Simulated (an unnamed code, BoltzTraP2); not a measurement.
**Band extrema and thermoelectric coefficients of GeI2**

Aim: where do the bands of GeI2 have their extrema, how heavy are electrons and holes, and what Seebeck coefficient follows?

Calculated with the unnamed code; DFT PBEsol, scalar-relativistic, plane waves, PAW.

The database entry behind the starting cell has ideal inner coordinates that were not refined, so it need not match the best structure at ambient conditions.

### Step 1. Set-up

It takes space group P-3m1 (No. 164, trigonal). Conventional cell: a = 4.130 Å, b = 4.130 Å, c = 6.790 Å, α = 90.00°, β = 90.00°, γ = 120.00°. Ge has 6 I at 2.93 Å nearest. Nearest to I lie 3 Ge at 2.93 Å. Farther neighbours and most contacts between anions are not listed.

### Step 2. A first look on a coarse mesh

A coarse mesh with broad smearing shows cheaply whether there is a gap and how far the cell is from rest. The later settings follow from it.

input.yaml reads:

```yaml
crystal:
  lattice:
    - [4.13, 0.0, 0.0]
    - [-2.065, 3.576685, 0.0]
    - [0.0, 0.0, 6.79]
  atoms:
    - { symbol: Ge, position: [0.0, 0.0, 0.0] }
    - { symbol: I, position: [0.333333, 0.666667, 0.25] }
    - { symbol: I, position: [0.666667, 0.333333, 0.75] }
kpoints:
  mp_grid: { grid: [6, 6, 4] }
hamiltonian:
  xc: pbesol
scf:
  occupations: { method: gaussian, width: 0.1 }
output:
  forces: true
  stress: true
  eigenvalues: true
```

Launch:

```sh
> dft run input.yaml --threads 2 --pin off --max-ram 5120MiB --backend cpu --events-out ev --progress --plain --runs-dir out
```

Numbers of over 12 decimals in the logs are rounded to 6 here.

The log of the run:

```text
Warning: the atoms were moved onto the symmetric positions of the space group found under crystal.symmetry.tolerance 1.0e-5 (fractional; no operation is sought that the atoms, as they stand in a round, miss by more than twice it, and no atom is moved by as much as it), and the run uses the moved positions. Before a round's move an operation carried an atom to 4.13e-6 Å from where it should land, the largest such dist [...]
Engine: dft, aarch64-unknown-linux-gnu
Pseudopotentials: kind: paw
Pseudopotential: Ge, paw, valence charge 14, recommended cutoff 420 eV (normal), Ge.paw
Pseudopotential: I, paw, valence charge 17, recommended cutoff 420 eV (normal), I.paw
Functional definition: PBEsol
  exchange = pbesol_x
  correlation = pbesol_c
Crystal: 3 atoms, lattice volume = 100.300 Å³
Basis set: ecut = 420 eV, 1967 PW (Γ), exchange–correlation on 60×60×96 points (8 copies of the dense FFT grid, shifted against one another)
Bands: 29, of which v1, the nominal top of the filled ones, is band 24 counted from 1 (23 counted from 0)
Symmetry: 12 space group operations
Space group: P-3m1 (ITA 164), of the structure as read, at distance tolerance 4.6e-5 Å
k-points: 24 of 144
Non-local potential: Ge, projectors of the file, l = 0: 2, l = 1: 2, l = 2: 3, l = 3: 1
Non-local potential: I, projectors of the file, l = 0: 2, l = 1: 2, l = 2: 2, l = 3: 2
PAW form: soft (Blöchl's): semilocal exchange-correlation on the pseudo side does not see the compensation charge
PAW frozen core: Ge, regenerated for the run's functional, and the local potential with it (the file was generated under x = pbe(κ = 0.804, μ = 0.219515), c = pbe(β = 0.066725))
PAW frozen core: I, regenerated for the run's functional, and the local potential with it (the file was generated under x = pbe(κ = 0.804, μ = 0.219515), c = pbe(β = 0.066725))
PAW one-centre angular grid: Ge, 590 points (default); XC on 64 Gauss nodes
PAW one-centre angular grid: I, 590 points (default); XC on 64 Gauss nodes
Initial density: superposition of atomic densities (neutral atoms: chi_scale 0, normalization atom), corrected by the library's trained network
Initial wavefunctions: pseudopotential atomic-orbital guess
Functional: x = pbesol(κ = 0.804, μ = 0.123457), c = pbesol(β = 0.046)
SCF iter   1: F=—  HF=-19119.050630 eV  |F-HF|=—  |Δ(HF+E_count)|=         —  Δρ=1.68e-3  dr2=3.14e-3  ethr=1.77e-3  ⟨swp⟩=6.7  Hψ=3117  notcnv=0
preconditioner: auto → Resta (q_TF=auto, 2.413 Å⁻¹)  ε∞=3.7  [insulator: Δε(μ)=1.757 eV  Ē_g=9.556 eV  σ=0.100 eV  W_gap=1.00  n_scr=22 (ndim 8)  ℏωp=15.7 eV  f_vac=0.078  D(μ)=0.00/eV (n_scr^D=0)  ε∞_Penn≈3.7]
SCF iter   2: F=—  HF=-19119.048073 eV  |F-HF|=—  |Δ(HF+E_count)|=   2.56e-3  Δρ=1.00e-3  dr2=9.70e-4  ethr=6.55e-6  ⟨swp⟩=2.0  Hψ=1248  notcnv=0
SCF iter   3: F=—  HF=-19119.048236 eV  |F-HF|=—  |Δ(HF+E_count)|=   1.63e-4  Δρ=3.24e-4  dr2=1.81e-4  ethr=2.02e-6  ⟨swp⟩=2.0  Hψ=1248  notcnv=0
automatic band count: iteration 3 solves 28 bands in place of 29: the levels show a gap, and the empty bands left out lie too high to hold charge; the band table lists the bands solved (type scf.n_extra_bands for more)
SCF iter   4: F=—  HF=-19119.048158 eV  |F-HF|=—  |Δ(HF+E_count)|=   7.78e-5  Δρ=9.10e-5  dr2=9.58e-6  ethr=3.78e-7  ⟨swp⟩=2.0  Hψ=1248  notcnv=0
SCF iter   5: F=—  HF=-19119.048180 eV  |F-HF|=—  |Δ(HF+E_count)|=   2.16e-5  Δρ=5.13e-5  dr2=2.52e-6  ethr=2.00e-8  ⟨swp⟩=2.0  Hψ=1248  notcnv=0
SCF iter   6: F=—  HF=-19119.048179 eV  |F-HF|=—  |Δ(HF+E_count)|=   2.56e-7  Δρ=1.04e-5  dr2=1.64e-7  ethr=5.25e-9  ⟨swp⟩=2.0  Hψ=1248  notcnv=0
SCF iter   7: F=-19119.048180 eV  HF=-19119.048180 eV  |F-HF|=2.37e-8  |Δ(HF+E_count)|=   3.54e-7  Δρ=3.56e-6  dr2=1.76e-8  ethr=2.08e-10  ⟨swp⟩=6.8  Hψ=2721  notcnv=0
SCF 1 converged in 7 iterations: F = -19119.048180 eV  dr2 = 1.76e-8
  greatest PAW one-centre occupation: 0.999 electrons in one spin orbital (limit 2), on the I atom at site 2 (counted from 0), in its partial waves of l = 2
SCF converged after 7 iterations
Free energy (F): -19119.048180 eV
Harris-Foulkes:  -19119.048180 eV  (|F-HF|=2.37e-8)
Internal energy: -19119.048180 eV  (E = F + TS)
E sigma→0 (E₀):  -19119.048180 eV
Fermi energy:    7.476513 eV
--- Per-component energies (eV) ---
  E_band       = -911.225827
  E_kinetic    = 488.425017
  E_local      = -6642.179539  (includes V_loc(G=0)·N_el)
  E_nonlocal   = 235.802153
  E_hartree    = 3230.347526
  E_xc         = -329.342794
  E_vxc        = -321.322764  (∫ρ·V_xc dr)
  E_paw        = -11444.303038  (= ΣΔE_a)
  E_vpaw       = -1132.654254  (= ΣTr[D̂ρ^β])
  E_aug_tail   = 0.000356  (compensation charges beyond the density's cutoff)
  E_ewald      = -4659.540080
  E_core_change = 1.742220  (= ΣΔE_core)
  E_smearing   = -0.000000  (= −TS)
  E_closure    = -0.000000  (closes the sum)
  Σ components = -19119.048180   (vs F -19119.048180, Δ=0.00e0)
--- Forces (eV/Å), atoms counted from 1 ---
  atom   1  Ge     0.00000000     0.00000000     0.00000000
  atom   2  I      0.00000000    -0.00000000     0.29429743
  atom   3  I     -0.00000000     0.00000000    -0.29429743
  max |Σ_I F_I| component: 2.31e-18 eV/Å
--- Stress (GPa, compression-positive) ---
        1.819285       0.000000      -0.000000
        0.000000       1.819285      -0.000000
       -0.000000      -0.000000       1.778070
  P = ⅓ Tr σ = 1.8055 GPa (18.055 kbar)
--- Band table (eV; the first three rows and the last of 24) ---
  k-point 0: bands = [... 20 lower, 5.3106, 5.3119, 5.3119, 5.3412, 8.5890, 9.1884, 9.1884, 12.8402]
  k-point 1: bands = [... 20 lower, 5.1061, 5.3887, 5.3887, 6.1652, 8.4742, 9.0974, 9.0974, 13.0514]
  k-point 2: bands = [... 20 lower, 5.0725, 5.4454, 5.4454, 6.5010, 8.3574, 9.0094, 9.0094, 12.7728]
  k-point 23: bands = [... 20 lower, 2.7216, 5.1504, 5.1504, 6.4053, 9.5022, 9.5022, 10.2146, 13.5908]
```

The job ended after 2.2 s (2 threads of Arm Neoverse V2, shared host; peak memory 0.38 GiB).

In the SCF lines HF is the Harris–Foulkes energy and dr2 the Hartree energy of the density residual, in eV; the loop may stop once dr2 is under the threshold and the program's other checks hold. Hψ counts applications of the Hamiltonian.

This step gave:

| Quantity | Value |
| --- | --- |
| free energy | -19119.0482 eV |
| pressure | 1.806 GPa |
| energy per atom | -6373.0161 eV |
| volume per atom | 33.43 Å³ |
| VBM k | 0, 0.1667, -0.25 |
| CBM k | 0, 0, -0.5 |
| gap on the ground-state mesh | 1.772 eV |
| direct gap on the ground-state mesh | 1.856 eV |

Force by atom:

| atom | x (eV/Å) | y (eV/Å) | z (eV/Å) | size |
| --- | --- | --- | --- | --- |
| Ge1 | 0.000 | 0.000 | 0.000 | 0.000 |
| I2 | 0.000 | 0.000 | 0.294 | 0.294 |
| I3 | 0.000 | 0.000 | -0.294 | 0.294 |

The cell starts compressed (1.8 GPa), and the mesh shows a gap of 1.77 eV.

### Step 3. Relaxation

Gaps and masses hang on the geometry, which is therefore relaxed at this level first.

input.yaml, the sections that differ from step 2:

```yaml
kpoints:
  mp_grid: { grid: [9, 9, 4] }
scf:
  occupations: { method: gaussian, width: 0.02 }
output:
  forces: true
  stress: true
  eigenvalues: true
  write_density: true
  write_potential: true
  elf: true
  volumetric_format: npy
relax:
  adjacent_minimum: "off"
  f_tol: 0.005
  max_steps: 80
  cell: { stress_tol: 0.05 }
# crystal, hamiltonian: as in step 2
```

The log of the run:

```text
[...]
Crystal: 3 atoms, lattice volume = 100.300 Å³
Basis set: ecut = 420 eV, 1967 PW (Γ), exchange–correlation on 60×60×96 points (8 copies of the dense FFT grid, shifted against one another)
Bands: 29, of which v1, the nominal top of the filled ones, is band 24 counted from 1 (23 counted from 0)
Symmetry: 12 space group operations
[...]
k-points: 43 of 324
[...]
SCF iter   1: F=—  HF=-19119.054042 eV  |F-HF|=—  |Δ(HF+E_count)|=         —  Δρ=1.73e-3  dr2=3.49e-3  ethr=1.77e-3  ⟨swp⟩=7.9  Hψ=5972  notcnv=0
[...]
SCF iter   7: F=-19119.051479 eV  HF=-19119.051478 eV  |F-HF|=3.01e-8  |Δ(HF+E_count)|=   3.84e-7  Δρ=3.19e-6  dr2=1.60e-8  ethr=2.08e-10  ⟨swp⟩=14.2  Hψ=8501  notcnv=0
SCF 1 converged in 7 iterations: F = -19119.051479 eV  dr2 = 1.60e-8
[...]
relax step   1: F+E_penalty+E_count = -19119.05147852 eV  Δ(F+E_penalty+E_count) = +0.000e0 eV  max|allowed force component| = 2.866e-1 eV/Å  Δτ_max = 0.0000 Å  P = +1.785 GPa  Ω = 100.300 Å³  (7 SCF iters, dr2 threshold 1.00e-7 eV, accepted)
Crystal: 3 atoms, lattice volume = 103.639 Å³
Basis set: ecut = 420 eV, 1985 PW (Γ), exchange–correlation on 60×60×96 points (8 copies of the dense FFT grid, shifted against one another)
[...]
iter 1 solved again at ethr=4.02e-5 eV; its pass at ethr=3.10e-3 eV (dr2=1.93e-2 eV) is discarded
[...]
SCF iter   6: F=-19119.074213 eV  HF=-19119.074213 eV  |F-HF|=1.19e-7  |Δ(HF+E_count)|=   1.86e-7  Δρ=1.41e-5  dr2=2.26e-7  ethr=6.25e-10  ⟨swp⟩=11.7  Hψ=11215  notcnv=0
SCF 2 converged in 6 iterations: F = -19119.074213 eV  dr2 = 2.26e-7
relax step   2: F+E_penalty+E_count = -19119.07421332 eV  Δ(F+E_penalty+E_count) = -2.273e-2 eV  max|allowed force component| = 1.326e-1 eV/Å  Δτ_max = 0.0518 Å  P = -0.224 GPa  Ω = 103.639 Å³  energy of the carried Pulay correction = -4.638e-4 eV  (6 SCF iters, dr2 threshold 3.00e-7 eV, accepted)
Crystal: 3 atoms, lattice volume = 105.421 Å³
Basis set: ecut = 420 eV, 2045 PW (Γ), exchange–correlation on 60×60×96 points (8 copies of the dense FFT grid, shifted against one another)
[...]
SCF iter   6: F=-19119.078497 eV  HF=-19119.078497 eV  |F-HF|=4.76e-8  |Δ(HF+E_count)|=   6.20e-7  Δρ=7.64e-6  dr2=7.42e-8  ethr=6.25e-10  ⟨swp⟩=11.4  Hψ=9589  notcnv=0
SCF 3 converged in 6 iterations: F = -19119.078497 eV  dr2 = 7.42e-8
relax step   3: F+E_penalty+E_count = -19119.07849706 eV  Δ(F+E_penalty+E_count) = -4.284e-3 eV  max|allowed force component| = 4.390e-3 eV/Å  Δτ_max = 0.0474 Å  P = -0.042 GPa  Ω = 105.421 Å³  energy of the carried Pulay correction = -7.052e-4 eV  (6 SCF iters, dr2 threshold 3.00e-7 eV, accepted)
[...]
relax step   4: F+E_penalty+E_count = -19119.07867362 eV  Δ(F+E_penalty+E_count) = -1.766e-4 eV  max|allowed force component| = 5.230e-4 eV/Å  Δτ_max = 0.0026 Å  P = -0.003 GPa  Ω = 105.160 Å³  energy of the carried Pulay correction = -6.700e-4 eV  (5 SCF iters, dr2 threshold 1.87e-8 eV, accepted)
[...]
SCF iter   9: F=-19119.079285 eV  HF=-19119.079285 eV  |F-HF|=1.46e-11  |Δ(HF+E_count)|=  1.27e-10  Δρ=7.15e-8  dr2=1.05e-11  ethr=1.00e-12  ⟨swp⟩=7.3  Hψ=6267  notcnv=0
SCF 5 converged in 9 iterations: F = -19119.079285 eV  dr2 = 1.05e-11
relax step   5: F+E_penalty+E_count = -19119.07928546 eV  Δ(F+E_penalty+E_count) = -6.118e-4 eV  max|allowed force component| = 5.200e-4 eV/Å  Δτ_max = 0.0000 Å  P = -0.006 GPa  Ω = 105.160 Å³  stress off target by 3.42e-2 GPa  SCF on the basis re-selected at this cell (its energy is not comparable with the rows above)  (9 SCF iters)
basis re-selected at this cell: Δ(F+E_penalty+E_count) = -6.118e-4 eV, ΔP = -0.003 GPa vs the last step (what re-selecting the basis moved, of the pressure what is left beyond the Pulay correction that the steps carried, after the strain that the cell walked since its last selection, with what the two solves' SCF thresholds leave and, on support functions, any second-order correction that the steps lacked; it is no m [...]
SCF converged after 9 iterations
Free energy (F): -19119.079285 eV
[...]
Internal energy: -19119.079285 eV  (E = F + TS)
E sigma→0 (E₀):  -19119.079285 eV
Fermi energy:    6.763540 eV
[...]
--- Forces (eV/Å), atoms counted from 1 ---
  atom   1  Ge     0.00000000     0.00000000     0.00000000
  atom   2  I     -0.00000000    -0.00000000     0.00051998
  atom   3  I      0.00000000     0.00000000    -0.00051998
  max |Σ_I F_I| component: 2.31e-18 eV/Å
--- Stress (GPa, compression-positive) ---
       -0.026291       0.000000       0.000000
        0.000000      -0.026291       0.000000
        0.000000       0.000000       0.034199
  P = ⅓ Tr σ = -0.0061 GPa (-0.061 kbar)
--- Band table (eV; the first three rows and the last of 43) ---
  k-point 0: bands = [... 20 lower, 4.6316, 4.7511, 4.7511, 4.7627, 7.9412, 8.5148, 8.5148, 12.1826, ... 1 higher]
  k-point 1: bands = [... 20 lower, 4.5588, 4.8253, 4.8253, 5.4729, 7.8163, 8.4327, 8.4327, 12.3904, ... 1 higher]
  k-point 2: bands = [... 20 lower, 4.5260, 4.8793, 4.8793, 5.7901, 7.6894, 8.3532, 8.3532, 12.1421, ... 1 higher]
  k-point 42: bands = [... 20 lower, 2.3438, 4.6093, 4.6093, 5.6974, 8.8249, 8.8249, 9.5009, 12.9490, ... 1 higher]
--- Relaxed structure (4 steps of the walk, 4 accepted, 1 SCFs on fresh bases) ---
  F+E_penalty+E_count = -19119.07928546 eV   max|allowed force component| = 5.200e-4 eV/Å   (the final SCF, on the basis selected at the relaxed cell)
  cell:  # Å, volume = 105.1596 Å³
    - [4.199029, 0, 1.6401236937880243e-17]
    - [-2.099514, 3.636465, -4.100309234470074e-18]
    - [2.6964745163646018e-17, 7.78405143943032e-18, 6.886850]
  atoms:
    - { symbol: Ge, position: [0, 0, 0] }
    - { symbol: I, position: [0.333333, 0.666667, 0.251044] }
    - { symbol: I, position: [0.666667, 0.333333, 0.748956] }
```

Run time: 19 s. Hardware: 2 threads; peak memory 0.44 GiB; 37 s of CPU time.

The steps of the relaxation:

| step | energy less that of the first step (eV) | largest force component (eV/Å) | pressure (GPa) | volume (Å³) |
| --- | --- | --- | --- | --- |
| 1 | 0.0000 | 0.2866 | 1.78 | 100.30 |
| 2 | -0.0227 | 0.1326 | -0.22 | 103.64 |
| 3 | -0.0270 | 0.0044 | -0.04 | 105.42 |
| 4 | -0.0272 | 0.0005 | 0.00 | 105.16 |
| 5* | -0.0278 | 0.0005 | -0.01 | 105.16 |

Relaxation steps marked * repeat the geometry before them on a plane-wave basis chosen anew for their cell, so energy and pressure can jump there.

The run keeps the 12 symmetry operations that it works with, so distortions that break them were not tested.

| conventional cell, symmetrised | before | after | change |
| --- | --- | --- | --- |
| a (Å) | 4.130 | 4.199 | +1.7 % |
| b (Å) | 4.130 | 4.199 | +1.7 % |
| c (Å) | 6.790 | 6.887 | +1.4 % |
| volume (Å³/atom) | 33.43 | 35.05 | +4.8 % |

The relaxed structure:

```xyz
3
Lattice="4.1990 0.0000 0.0000 -2.0995 3.6365 0.0000 0.0000 0.0000 6.8868" Properties=species:S:1:pos:R:3 pbc="T T T"
Ge    0.0000    0.0000    0.0000
I     0.0000    2.4243    1.7289
I     2.0995    1.2122    5.1579
```

This step gave:

| Item | Value |
| --- | --- |
| free energy | -19119.0793 eV |
| pressure | -0.006128 GPa |
| energy per atom | -6373.0264 eV |
| volume per atom | 35.05 Å³ |
| VBM k | 0, 0.1111, -0.5 |
| gap on the ground-state mesh | 1.852 eV |
| direct gap on the ground-state mesh | 1.899 eV |

Electrostatic potential energy in the ac plane at fractional y = 0.333, with atoms of I within 0.2 Å of it. With pseudopotentials it is smooth inside the atoms' cores, unlike the true potential.

Ten even steps from '0' (-13 eV) to '9' (11 eV), each cell a mean:
```
87778888888888
88788887555688
88888863000257
89998730243026
89998710899305
89998611999404
89999720586115
99999851000047
99999986323578
99999998877899
99999999999999
99999999999999
99999999999999
98889999999999
88778999999999
87677899999999
87667899999998
87778899999999
88778899999999
88778899999999
87778899999998
87778899999998
```
Columns run along a (4.2 Å; values clipped at the 3rd and 97th percentile), rows up along c (6.9 Å). Atoms in or near the plane, at fractional coordinates: I at (0.67, 0.75).

Valence density in the ac plane at fractional y = 0.333, with atoms of I within 0.2 Å of it. It is the smooth field of the valence electrons, not physical close to the nuclei.

Ten steps, logarithmic in the rise over the least value, from '_' (0 e/Å³) to '@' (17 e/Å³), each cell a mean:
```
..........................__
..............::::::::::....
..______....::----====--::..
..______....--==**####++--::
..______..::--++%%@@@@##--::
..______..::--**@@@@@@##==::
..______....--==##%%%%**--::
__________..::--==++++--::..
____________..::------::....
______________..........____
____________________________
____________________________
____________________________
__......____________________
............________________
..::::::....______________..
..::::::....______________..
..::::::....______________..
....::......________________
..........__________________
..........__________________
..........__________________
```
Columns run along a (4.2 Å), rows up along c (6.9 Å). Atoms in or near the plane, at fractional coordinates: I at (0.67, 0.75).

ELF in the ac plane at fractional y = 0.333, with atoms of I within 0.2 Å of it. It is the smooth field of the valence electrons, not physical close to the nuclei.

Ten even steps from '_' (0.01) to '@' (0.76), each cell a mean:
```
----====--::--++######**--::
------------**%%%%%%%%%%##==
==::..::--**%%%%######%%%%##
++::....==%%%%##++==++##%%%%
##--__..**@@%%**----::++%%@@
%%--__..**@@%%**--++--++%%@@
##--__..**@@%%##++--==**%%@@
**::____++@@@@@@%%##%%%%@@@@
==..____--**@@@@@@@@@@@@@@%%
..________::**%%@@@@@@@@##==
____________..--++****==::__
__..::::..______......______
==**##**==::______________..
##%%@@@@##++::__________..==
%%@@@@@@@@##--..________--**
@@@@@@@@@@%%==..________--##
%%@@@@@@@@##==..________--**
##%%%%%%%%**--..________::++
++######**==::__________..--
--++++++==::..__________..::
--======--::______________..
--======--::....::--::......
```
Columns run along a (4.2 Å), rows up along c (6.9 Å). Atoms in or near the plane, at fractional coordinates: I at (0.67, 0.75).

### Step 4. Tighter thresholds

The runs that follow take small differences, which need a base closer to rest than an ordinary relaxation gives.

input.yaml reads:

```yaml
crystal:
  lattice:
    - [4.1990286314, 0.0, 0.0]
    - [-2.0995143157, 3.636465466, 0.0]
    - [0.0, 0.0, 6.8868498365]
  atoms:
    - { symbol: Ge, position: [0.0, 0.0, 0.0] }
    - { symbol: I, position: [0.3333333333, 0.6666666667, 0.2510442112] }
    - { symbol: I, position: [0.6666666667, 0.3333333333, 0.7489557888] }
kpoints:
  mp_grid: { grid: [9, 9, 4] }
hamiltonian:
  xc: pbesol
scf:
  occupations: { method: fixed }
output:
  forces: true
  stress: true
  eigenvalues: true
relax:
  adjacent_minimum: "off"
  f_tol: 0.001
  max_steps: 60
  cell: { stress_tol: 0.01 }
```

The log of the run:

```text
[...]
Crystal: 3 atoms, lattice volume = 105.160 Å³
Basis set: ecut = 420 eV, 2033 PW (Γ), exchange–correlation on 60×60×96 points (8 copies of the dense FFT grid, shifted against one another)
Bands: 29, of which v1, the nominal top of the filled ones, is band 24 counted from 1 (23 counted from 0)
Symmetry: 12 space group operations
[...]
k-points: 43 of 324
[...]
k-point 42: bands = [... 20 lower, 2.3295, 4.5832, 4.5832, 5.6745, 8.8099, 8.8099, 9.4899, 12.9402, ... 1 higher]
--- Relaxed structure (4 steps of the walk, 4 accepted, 1 SCFs on fresh bases) ---
[...]
cell:  # Å, volume = 105.2849 Å³
    - [4.195212, 0, 0]
    - [-2.097606, 3.633160, 0]
    - [0, 0, 6.907606]
  atoms:
    - { symbol: Ge, position: [0, 0, 0] }
    - { symbol: I, position: [0.333333, 0.666667, 0.250648] }
    - { symbol: I, position: [0.666667, 0.333333, 0.749352] }
[key lines of the parts left out:]
SCF converged after 8 iterations
Free energy (F): -19119.079332 eV
Fermi energy:    5.830258 eV
P = ⅓ Tr σ = 0.0022 GPa (0.022 kbar)
```

Elapsed: 18 s, on 2 threads; peak memory 0.43 GiB.

The steps of the relaxation:

| step | energy less that of the first step (eV) | largest force component (eV/Å) | pressure (GPa) | volume (Å³) |
| --- | --- | --- | --- | --- |
| 1 | 0.0000 | 0.0005 | -0.01 | 105.16 |
| 2 | 0.0000 | 0.0014 | 0.00 | 105.14 |
| 3 | 0.0000 | 0.0026 | 0.02 | 105.24 |
| 4 | 0.0000 | 0.0002 | 0.00 | 105.28 |
| 5* | 0.0000 | 0.0002 | 0.00 | 105.28 |

Relaxation steps marked * repeat the geometry before them on a plane-wave basis chosen anew for their cell, so energy and pressure can jump there.

The run keeps the 12 symmetry operations that it works with, so distortions that break them were not tested.

| conventional cell, symmetrised | before | after | change |
| --- | --- | --- | --- |
| a (Å) | 4.199 | 4.195 | -0.1 % |
| b (Å) | 4.199 | 4.195 | -0.1 % |
| c (Å) | 6.887 | 6.908 | +0.3 % |
| volume (Å³/atom) | 35.05 | 35.09 | +0.1 % |

Final coordinates:

```
Ge I
1.0
     4.19521    0.00000    0.00000
    -2.09761    3.63316    0.00000
     0.00000    0.00000    6.90761
Ge I
1 2
Direct
  0.00000 0.00000 0.00000
  0.33333 0.66667 0.25065
  0.66667 0.33333 0.74935
```

Numbers from this step:

```yaml
pressure: 0.002192 GPa
volume_per_atom: 35.09 Å³
gap_on_the_ground_state_mesh: 1.856 eV
direct_gap_on_the_ground_state_mesh: 1.909 eV
```

The cell grew by 0.1 % in volume.

(Continued in part 2 of 3.)

[Launcher and loader lines and one remark on files are left out of these logs.]

[Logs are printed without paths, hosts, clocks, repeated set-up lines and the standing remarks that a program may print on its own settings, such as how far it seeks lower states.]

[Hosts, paths, dates, database ids (printed as entryN), source tags and the programs' standing remarks are cut or masked in the printed files.]
